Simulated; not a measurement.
# The complex Mg_Al-H in AlN (P6_3mc) at charge 0

Aim: the structure, spin and electronic states of Mg_Al-H in AlN (P6_3mc) with charge 0. The model is a cell of 96 host atoms with 1 Mg put on a site of the host and 1 H added.

Main program and level: unnamed code; plane-wave PAW DFT, LDA; relaxation and single points of a defect supercell.

This is a report of a sequence of runs, with most program output left out.

## Step 1: The starting structure

The cell holds 97 atoms: 47 Al, 48 N, 1 Mg and 1 H. Cell: a = 10.700 Å, b = 10.700 Å, c = 9.887 Å, α = 90.0°, β = 90.0°, γ = 120.0°. It derives from AlN (space group P6_3mc). Nearest the centre at fractional (0.667, 0.667, 0.500): Mg77 at 0.00 Å, N82 at 1.88 Å, N84 at 1.88 Å, N83 at 1.88 Å, N92 at 1.89 Å, H97 at 2.90 Å, Al73 at 3.05 Å, Al75 at 3.05 Å.

Screening for the image-charge correction: ε∞ = (4.45, 4.45, 4.68), ε0 = (7.99, 7.99, 9.48), computed on the host (DFPT, PBEsol, on the LDA cell), and a cell off the functional's own equilibrium shifts the ionic part.

The cell's shortest repeat is 9.9 Å.

## Step 2: Relaxing the atoms, LDA

Each atom starts 0.05 Å or so off its site in a random direction: a symmetric start keeps its symmetry, and would miss off-centre moves and Jahn–Teller distortions. Forces are taken at the zone centre alone.

File q0.relax_smeared/input.yaml:

```yaml
crystal:
  lattice:
    - [4.63311296, 2.67492902, 0.0]
    - [-4.63311296, 2.67492902, 0.0]
    - [0.0, 0.0, 4.94343938]
  atoms:
    - { symbol: Al, position: [0.0, 0.33333333, 0.50002017] }
    - { symbol: Al, position: [0.33333333, 0.0, 0.50002017] }
    - { symbol: Al, position: [0.66666667, 0.66666667, 0.50002017] }
    - { symbol: Al, position: [0.0, 0.66666667, 1.00001607] }
    - { symbol: Al, position: [0.33333333, 0.33333333, 1.00001607] }
    - { symbol: Al, position: [0.66666667, 0.0, 1.00001607] }
    - { symbol: "N", position: [0.0, 0.66666667, 0.38197223] }
    - { symbol: "N", position: [0.33333333, 0.33333333, 0.38197223] }
    - { symbol: "N", position: [0.66666667, 0.0, 0.38197223] }
    - { symbol: "N", position: [0.0, 0.33333333, 0.88197153] }
    - { symbol: "N", position: [0.33333333, 0.0, 0.88197153] }
    - { symbol: "N", position: [0.66666667, 0.66666667, 0.88197153] }
  supercell: [2, 2, 2]
  defects:
    - { substitution: { at: 76, symbol: Mg } }
    - { interstitial: { symbol: H, position: [0.409243, 0.666666, 0.407372] } }
basis:
  ecutwfc: 420
  xc_grid: 2
hamiltonian:
  xc: lda
kpoints:
  mp_grid: { grid: [1, 1, 1] }
scf:
  occupations: { method: fermi_dirac, width: 0.01 }
  max_iter: 100
output:
  forces: true
  charged_corrections:
    epsilon: [4.45, 4.45, 4.68]
    static_epsilon: [7.99, 7.99, 9.48]
    defect_position: [0.666667, 0.666667, 0.500008]
relax:
  f_tol: 0.01
  max_steps: 80
  random_displacement: { amplitude: 0.05, seed: 6988 }
checkpoint:
  write: "../q0.relax_smeared.run"
  compress: false
  write_wavefunctions: true
  write_every: 100000
```

Run with:

```
$ dft run input.yaml --threads 4 --pin off --max-ram 9420MiB --backend cpu --events-out ev --progress --plain --runs-dir out
```

The job ended after 48 s (4 threads of Arm Neoverse V1, shared host; peak memory 1.1 GiB; 3 min of CPU time).

Relaxation path:

```csv
step,energy less that of the first step (eV),largest force component (eV/Å)
1,0.0000,3.2914
2,-2.7797,1.5217
3,-3.4254,6.5890
4,-3.9017,0.6581
5,-3.9124,0.1024
6,-3.9161,0.0233
7,-3.9163,0.0062
```

The atoms that moved most (Å, from the sites as typed, ahead of the random displacement, the mean shift of all atoms taken out):

```csv
atom,dx,dy,dz,length
H97,-0.242,-0.140,-0.066,0.287
N82,-0.215,-0.124,-0.096,0.267
Al73,0.023,0.013,-0.142,0.144
Al76,-0.071,0.086,0.064,0.129
Al30,0.039,-0.105,0.064,0.129
N83,0.087,-0.066,-0.041,0.117
N84,-0.014,0.108,-0.041,0.117
N92,-0.020,-0.012,0.103,0.106
```

The largest force component ends at 0.0062 eV/Å, within the tolerance of 0.01 eV/Å. The energy fell by 3.92 eV, counted from the randomly displaced start.

The atoms nearest to the centre after the run:

```csv
atom,distance (Å)
Mg77,0.041
N83,1.989
N92,1.990
N84,1.994
N82,2.146
Al86,3.039
Al87,3.042
N80,3.058
Al74,3.063
Al75,3.067
Al78,3.078
Al85,3.081
Al28,3.081
Al52,3.106
Al54,3.113
```

Neighbours of the added atoms: H97: N82 1.05, Al76 1.99, Al30 1.99 Å.

## Step 3: Single point on the relaxed structure

This run also reports how far each state near the gap is spread.

File q0.point/input.yaml:

```yaml
crystal:
  checkpoint: "../q0.relax_smeared.run"
  host: checkpoint
basis:
  ecutwfc: 420
  xc_grid: 2
hamiltonian:
  xc: lda
kpoints:
  mp_grid: { grid: [1, 1, 1] }
scf:
  occupations: { method: fermi_dirac, width: 0.01 }
  max_iter: 100
output:
  forces: true
  eigenvalues: true
  charged_corrections:
    epsilon: [4.45, 4.45, 4.68]
    static_epsilon: [7.99, 7.99, 9.48]
    defect_position: [0.666667, 0.666667, 0.500008]
  eigenstates: { localisation: true }
  populations: true
  band_densities: [{ bands: [v1, v1] }, { bands: [c1, c1] }]
  write_density: true
  write_potential: true
  volumetric_format: npy
  elf: true
checkpoint:
  write: "../q0.point.run"
  compress: false
  write_wavefunctions: false
  write_every: 100000
```

The job ended after 14 s (4 threads; peak memory 1.1 GiB).

States next to the filling edge at the first k-point, on the run's own zero (eigenstates.tsv). The participation number counts the atoms that a state is spread over, of 97; bands count from 0.

```csv
spin,band,energy (eV),occupation,participation,largest share on,share
both,190,6.613,2.00,39.3,N83,0.06
both,191,6.810,2.00,38.7,N83,0.07
both,192,6.854,2.00,20.6,N92,0.18
both,193,6.913,2.00,49.5,N92,0.06
both,194,7.040,2.00,13.1,N83,0.18
both,195,7.208,2.00,30.9,N92,0.12
both,196,11.522,0.00,93.7,H97,0.02
both,197,11.983,0.00,72.4,H97,0.06
both,198,12.064,0.00,88.7,Al30,0.02
both,199,12.304,0.00,78.0,H97,0.04
both,200,12.378,0.00,87.9,Al30,0.02
```

Under LDA at the zone centre alone, the highest filled state is spread over 31 of 97 atoms, and the lowest empty one, 4.31 eV above it, is spread over 94 of 97 atoms.

Valence electrons by atom (Löwdin), nearest atoms first, with the excess over far atoms of the same element, which can also hold differences between inequivalent host sites (the log counts sites from 0):

```csv
atom,distance from the centre (Å),electrons,excess
Mg77,0.04,8.377,-
N83,1.99,6.156,0.141
N92,1.99,6.144,0.129
N84,1.99,6.156,0.141
N82,2.15,5.997,-0.018
Al86,3.04,1.946,0.025
Al87,3.04,1.946,0.025
N80,3.06,6.022,0.006
```

Smooth density of the highest filled band in the ac plane at fractional y = 0.667, through the centre, with atoms of Al and N and Mg and H within 0.45 Å of it.

Ten steps, logarithmic in the rise over the least value, from '_' (0.00 Å⁻³) to '@' (0.29 Å⁻³), each cell a mean:
```
**==..__________________..==****::______________________::++
**--______________________..==##++::____________________..==
**==::____________________::++**==::____________________::++
----..____________________..----::__..::::..____________..--
....______..________________....__::==++++==::____________..
______..----::__________________..--**%%%%**--..____________
______..==++::____________________::++%%@@++..______________
________--==::____________________..==%%@@##--..____________
______..--==--..________________..--++%%%%##==..____________
________::::..__________________..::==++**==::..____________
....______________________________..::::::::______________..
==--..__________________..::::..________________________..--
**--..__________________..--==::______::--__....________..==
++::______________________..--::________________________..==
++--..____________________::==--..______________________::++
--::..____________________..::::________________________..--
..____________________________________....________________..
________::::..______________________..::--..________________
________::--..______________________..--==::________________
________::--..________________________--==::________________
________::--::______________________..--==--..______________
________......________________________::::..________________
....____________________..::::::..________________________..
==--..__________________::--++++::______________________::==
```
Columns run along a (10.7 Å), rows up along c (9.9 Å). Atoms in or near the plane, at fractional coordinates: Al at (0.00, 0.25), Al at (0.16, 0.50), N at (0.17, 0.19), N at (0.00, 0.44), Al at (0.00, 0.75), Al at (0.17, 0.00), N at (0.17, 0.69), N at (0.00, 0.94), Al at (0.50, 0.24), Mg at (0.66, 0.50), N at (0.67, 0.19), N at (0.48, 0.43), Al at (0.50, 0.75), Al at (0.67, 0.00) and more.

Smooth density of the lowest empty band in the ac plane at fractional y = 0.667, through the centre, with atoms of Al and N and Mg and H within 0.45 Å of it.

Values in units of 1e-2 Å⁻³, 13 rows by 16 columns, each cell a mean:
```
1.8 0.1 0.1 0.1 0.2 0.2 0.1 1.1 1.6 0.1 0.1 0.1 0.2 0.2 0.1 0.9
0.4 0.1 0.2 0.2 0.3 0.4 0.3 0.2 0.4 0.1 0.2 0.3 0.3 0.4 0.2 0.2
0.1 0.1 0.1 0.1 0.4 0.7 0.6 0.2 0.1 0.0 0.1 0.1 0.4 0.6 0.5 0.2
0.1 0.1 1.3 0.8 0.1 0.4 0.4 0.2 0.1 0.2 1.5 0.5 0.2 0.4 0.3 0.1
0.2 0.1 0.7 0.5 0.1 0.2 0.2 0.3 0.4 0.2 1.1 0.5 0.1 0.2 0.2 0.2
0.1 0.2 0.1 0.0 0.1 0.2 0.1 0.2 0.4 0.4 0.1 0.0 0.1 0.2 0.2 0.1
0.9 0.1 0.1 0.1 0.2 0.2 0.1 1.0 0.2 0.2 0.2 0.1 0.1 0.2 0.1 0.5
1.3 0.1 0.2 0.3 0.5 1.1 0.6 2.9 0.8 0.1 0.2 0.2 0.2 0.2 0.1 0.6
0.1 0.1 0.1 0.3 1.0 1.7 0.9 0.2 0.1 0.1 0.2 0.2 0.3 0.4 0.3 0.1
0.1 0.1 0.7 0.4 0.5 1.0 0.7 0.2 0.1 0.1 0.5 0.2 0.2 0.4 0.3 0.1
0.2 0.1 1.5 1.6 0.1 0.3 0.3 0.2 0.1 0.2 1.8 0.8 0.1 0.2 0.2 0.2
0.3 0.2 0.1 0.1 0.1 0.2 0.2 0.2 0.2 0.1 0.2 0.1 0.1 0.2 0.2 0.2
0.2 0.2 0.1 0.1 0.2 0.2 0.1 0.1 0.2 0.1 0.1 0.1 0.2 0.2 0.1 0.1
```
Columns run along a (10.7 Å), rows up along c (9.9 Å). Atoms in or near the plane, at fractional coordinates: Al at (0.00, 0.25), Al at (0.16, 0.50), N at (0.17, 0.19), N at (0.00, 0.44), Al at (0.00, 0.75), Al at (0.17, 0.00), N at (0.17, 0.69), N at (0.00, 0.94), Al at (0.50, 0.24), Mg at (0.66, 0.50), N at (0.67, 0.19), N at (0.48, 0.43), Al at (0.50, 0.75), Al at (0.67, 0.00) and more.

Electrostatic potential energy in the ac plane at fractional y = 0.667, through the centre, with atoms of Al and N and Mg and H within 0.45 Å of it. With pseudopotentials it is smooth inside the atoms' cores, unlike the true potential.

Values in eV, 13 rows by 16 columns, each cell a mean:
```
-39  -3  -5  -5   7  11  10 -28 -40  -2  -5  -5   6  11  10 -25
-10   8   6   8  11  11  10  -2  -7   8   6   7  11  12  11  -3
 -4   2   9  10  10  10   5  -5  -4   2   7   9  10  10   5  -5
 -3  -3 -32 -17  10  11   5  -5  -3  -4 -38 -18  10  11   5  -5
  2   5 -22  -9  11  12  10   5   3   7 -14  -3  11  12  10   4
 10   3  -4  -3   8  11  10  10  10   5 -13  -4   9  11  11  11
-18  -4   0  -5   4   9   6 -14  -3  -4 -48 -31   7  11  10  -9
-32   3  -2   1   9   0 -26 -41 -20   6  -6   1  10  12  11 -20
 -3   7  10  10  10   7   2  -2  -1   7  10  11  11  11   9   0
  0  -2  -7   0  10  10   4  -5  -2  -2  -6   0  10  10   4  -4
 -4   0 -40 -24  10  11   7  -5  -5  -2 -39 -25  10  11   8  -3
  9   8  -4   1  10  11  10   8   7   7  -3   1  10  11  11   9
  5  -1  -2  -5   5  10  10   6   3   0  -3  -5   4  10  10   7
```
Columns run along a (10.7 Å; values clipped at the 3rd and 97th percentile), rows up along c (9.9 Å). Atoms in or near the plane, at fractional coordinates: Al at (0.00, 0.25), Al at (0.16, 0.50), N at (0.17, 0.19), N at (0.00, 0.44), Al at (0.00, 0.75), Al at (0.17, 0.00), N at (0.17, 0.69), N at (0.00, 0.94), Al at (0.50, 0.24), Mg at (0.66, 0.50), N at (0.67, 0.19), N at (0.48, 0.43), Al at (0.50, 0.75), Al at (0.67, 0.00) and more.

## Step 4: One more run at this charge

The first relaxation is repeated from another random start, with a change in its input.

File q0.try0/input.yaml:

```yaml
crystal:
  lattice:
    - [4.63311296, 2.67492902, 0.0]
    - [-4.63311296, 2.67492902, 0.0]
    - [0.0, 0.0, 4.94343938]
  atoms:
    - { symbol: Al, position: [0.0, 0.33333333, 0.50002017] }
    - { symbol: Al, position: [0.33333333, 0.0, 0.50002017] }
    - { symbol: Al, position: [0.66666667, 0.66666667, 0.50002017] }
    - { symbol: Al, position: [0.0, 0.66666667, 1.00001607] }
    - { symbol: Al, position: [0.33333333, 0.33333333, 1.00001607] }
    - { symbol: Al, position: [0.66666667, 0.0, 1.00001607] }
    - { symbol: "N", position: [0.0, 0.66666667, 0.38197223] }
    - { symbol: "N", position: [0.33333333, 0.33333333, 0.38197223] }
    - { symbol: "N", position: [0.66666667, 0.0, 0.38197223] }
    - { symbol: "N", position: [0.0, 0.33333333, 0.88197153] }
    - { symbol: "N", position: [0.33333333, 0.0, 0.88197153] }
    - { symbol: "N", position: [0.66666667, 0.66666667, 0.88197153] }
  supercell: [2, 2, 2]
  defects:
    - { substitution: { at: 76, symbol: Mg } }
    - { interstitial: { symbol: H, position: [0.409243, 0.666666, 0.407372] } }
basis:
  ecutwfc: 420
  xc_grid: 2
hamiltonian:
  xc: lda
kpoints:
  mp_grid: { grid: [1, 1, 1] }
scf:
  occupations: { method: fermi_dirac, width: 0.01 }
  max_iter: 100
output:
  forces: true
  charged_corrections:
    epsilon: [4.45, 4.45, 4.68]
    static_epsilon: [7.99, 7.99, 9.48]
    defect_position: [0.666667, 0.666667, 0.500008]
relax:
  f_tol: 0.01
  max_steps: 40
  random_displacement: { amplitude: 0.05, seed: 7088 }
magnetization:
  spin_polarized: true
  initial_magnetization: 2
  spin_locking: { lock_magnetization: hard }
```

It took 1.8 min on 4 threads; peak memory 1.7 GiB; 7.1 min of CPU time.

The change under test: higher spin. Keys that steer the run, such as step limits, occupations and the start, can differ too, as the input shows.

Relaxation path:

```csv
step,energy less that of the first step (eV),largest force component (eV/Å)
1,0.0000,2.8511
2,-2.4935,1.6420
3,-3.6315,1.7959
4,-3.6873,0.4500
5,-3.6981,0.0965
6,-3.6998,0.0256
7,-3.6999,0.0025
```

The atoms that moved most (Å, from the sites as typed, ahead of the random displacement, the mean shift of all atoms taken out):

```csv
atom,dx,dy,dz,length
H97,-0.248,-0.143,-0.097,0.302
N82,-0.221,-0.128,-0.099,0.274
Al73,0.017,0.010,-0.145,0.147
Al76,-0.072,0.086,0.063,0.128
Al30,0.039,-0.105,0.063,0.128
N92,-0.013,-0.008,0.118,0.119
N84,-0.011,0.106,-0.030,0.111
N83,0.087,-0.063,-0.030,0.111
```

With the change (higher spin) the relaxation ends 4.300 eV above the first.

From the caveats of place-levels on the LDA run of this state at the zone centre alone, each cut to its opening words:

- charge 0: its only k-point is the zone centre, where a defect's energies can be off by tenths of an eV or more
- charge 0: its displacements don't fall off away from the defect: farther atoms stand 0.011 Å off the host's places

The relaxation ends 38 meV an atom lower than the displaced start, with a largest force component of 0.0025 eV/Å.

## Step 5: Results

```
charge                                                                 : 0
total moment                                                           : none, the run has no spin polarisation
energy gained in the first finished relaxation of this state as set up : 3.92 eV, from the start as set up
largest displacement from the places given at the start                : 0.29 Å
atoms nearest to the centre                                            : Mg 0.04, N 1.99, N 1.99, N 1.99, N 2.15, Al 3.04, Al 3.04, N 3.06, Al 3.06, Al 3.07, Al 3.08, Al 3.08, Al 3.08 Å
highest filled state at the first k-point                              : spread over 31 of 97 atoms
lowest empty state at the first k-point                                : 4.31 eV above it, spread over 94 of 97 atoms
```

**Reading.** At charge 0 the cell relaxes by 3.92 eV from its start (a figure that depends in part on that start) in its first finished relaxation; after the last one (LDA) atoms stand up to 0.29 Å from the places given at the start; at the first k-point the highest filled state is spread over 31 of 97 atoms and the lowest empty one lies 4.31 eV above it. place-levels (LDA) holds charge 0 at 0 μB. The energy fell by 3.916 eV from the randomly displaced start; against the sites as typed, H97 ends farthest off, by 0.29 Å, once the mean shift is taken out. With the change (higher spin) the relaxation ends 4.300 eV above the first. Keep in mind: sampling at the zone centre alone can move energies of charged and open-shell states by tenths of an eV or more in cells of this size; LDA makes the gap too small and tends to spread out bound carriers.

[Logs are printed without paths, hosts, clocks, repeated set-up lines and the standing remarks that a program may print on its own settings, such as how far it seeks lower states.]

[Hosts, paths, dates, database ids (printed as entryN), source tags and the programs' standing remarks are cut or masked in the printed files.]

[A defect's name tells the site on which it was built; relaxed atoms can leave that site.]

[For some hosts the program warned that the k-mesh of the response run may be too coarse for force constants and the static dielectric constant; such warnings are not shown here.]
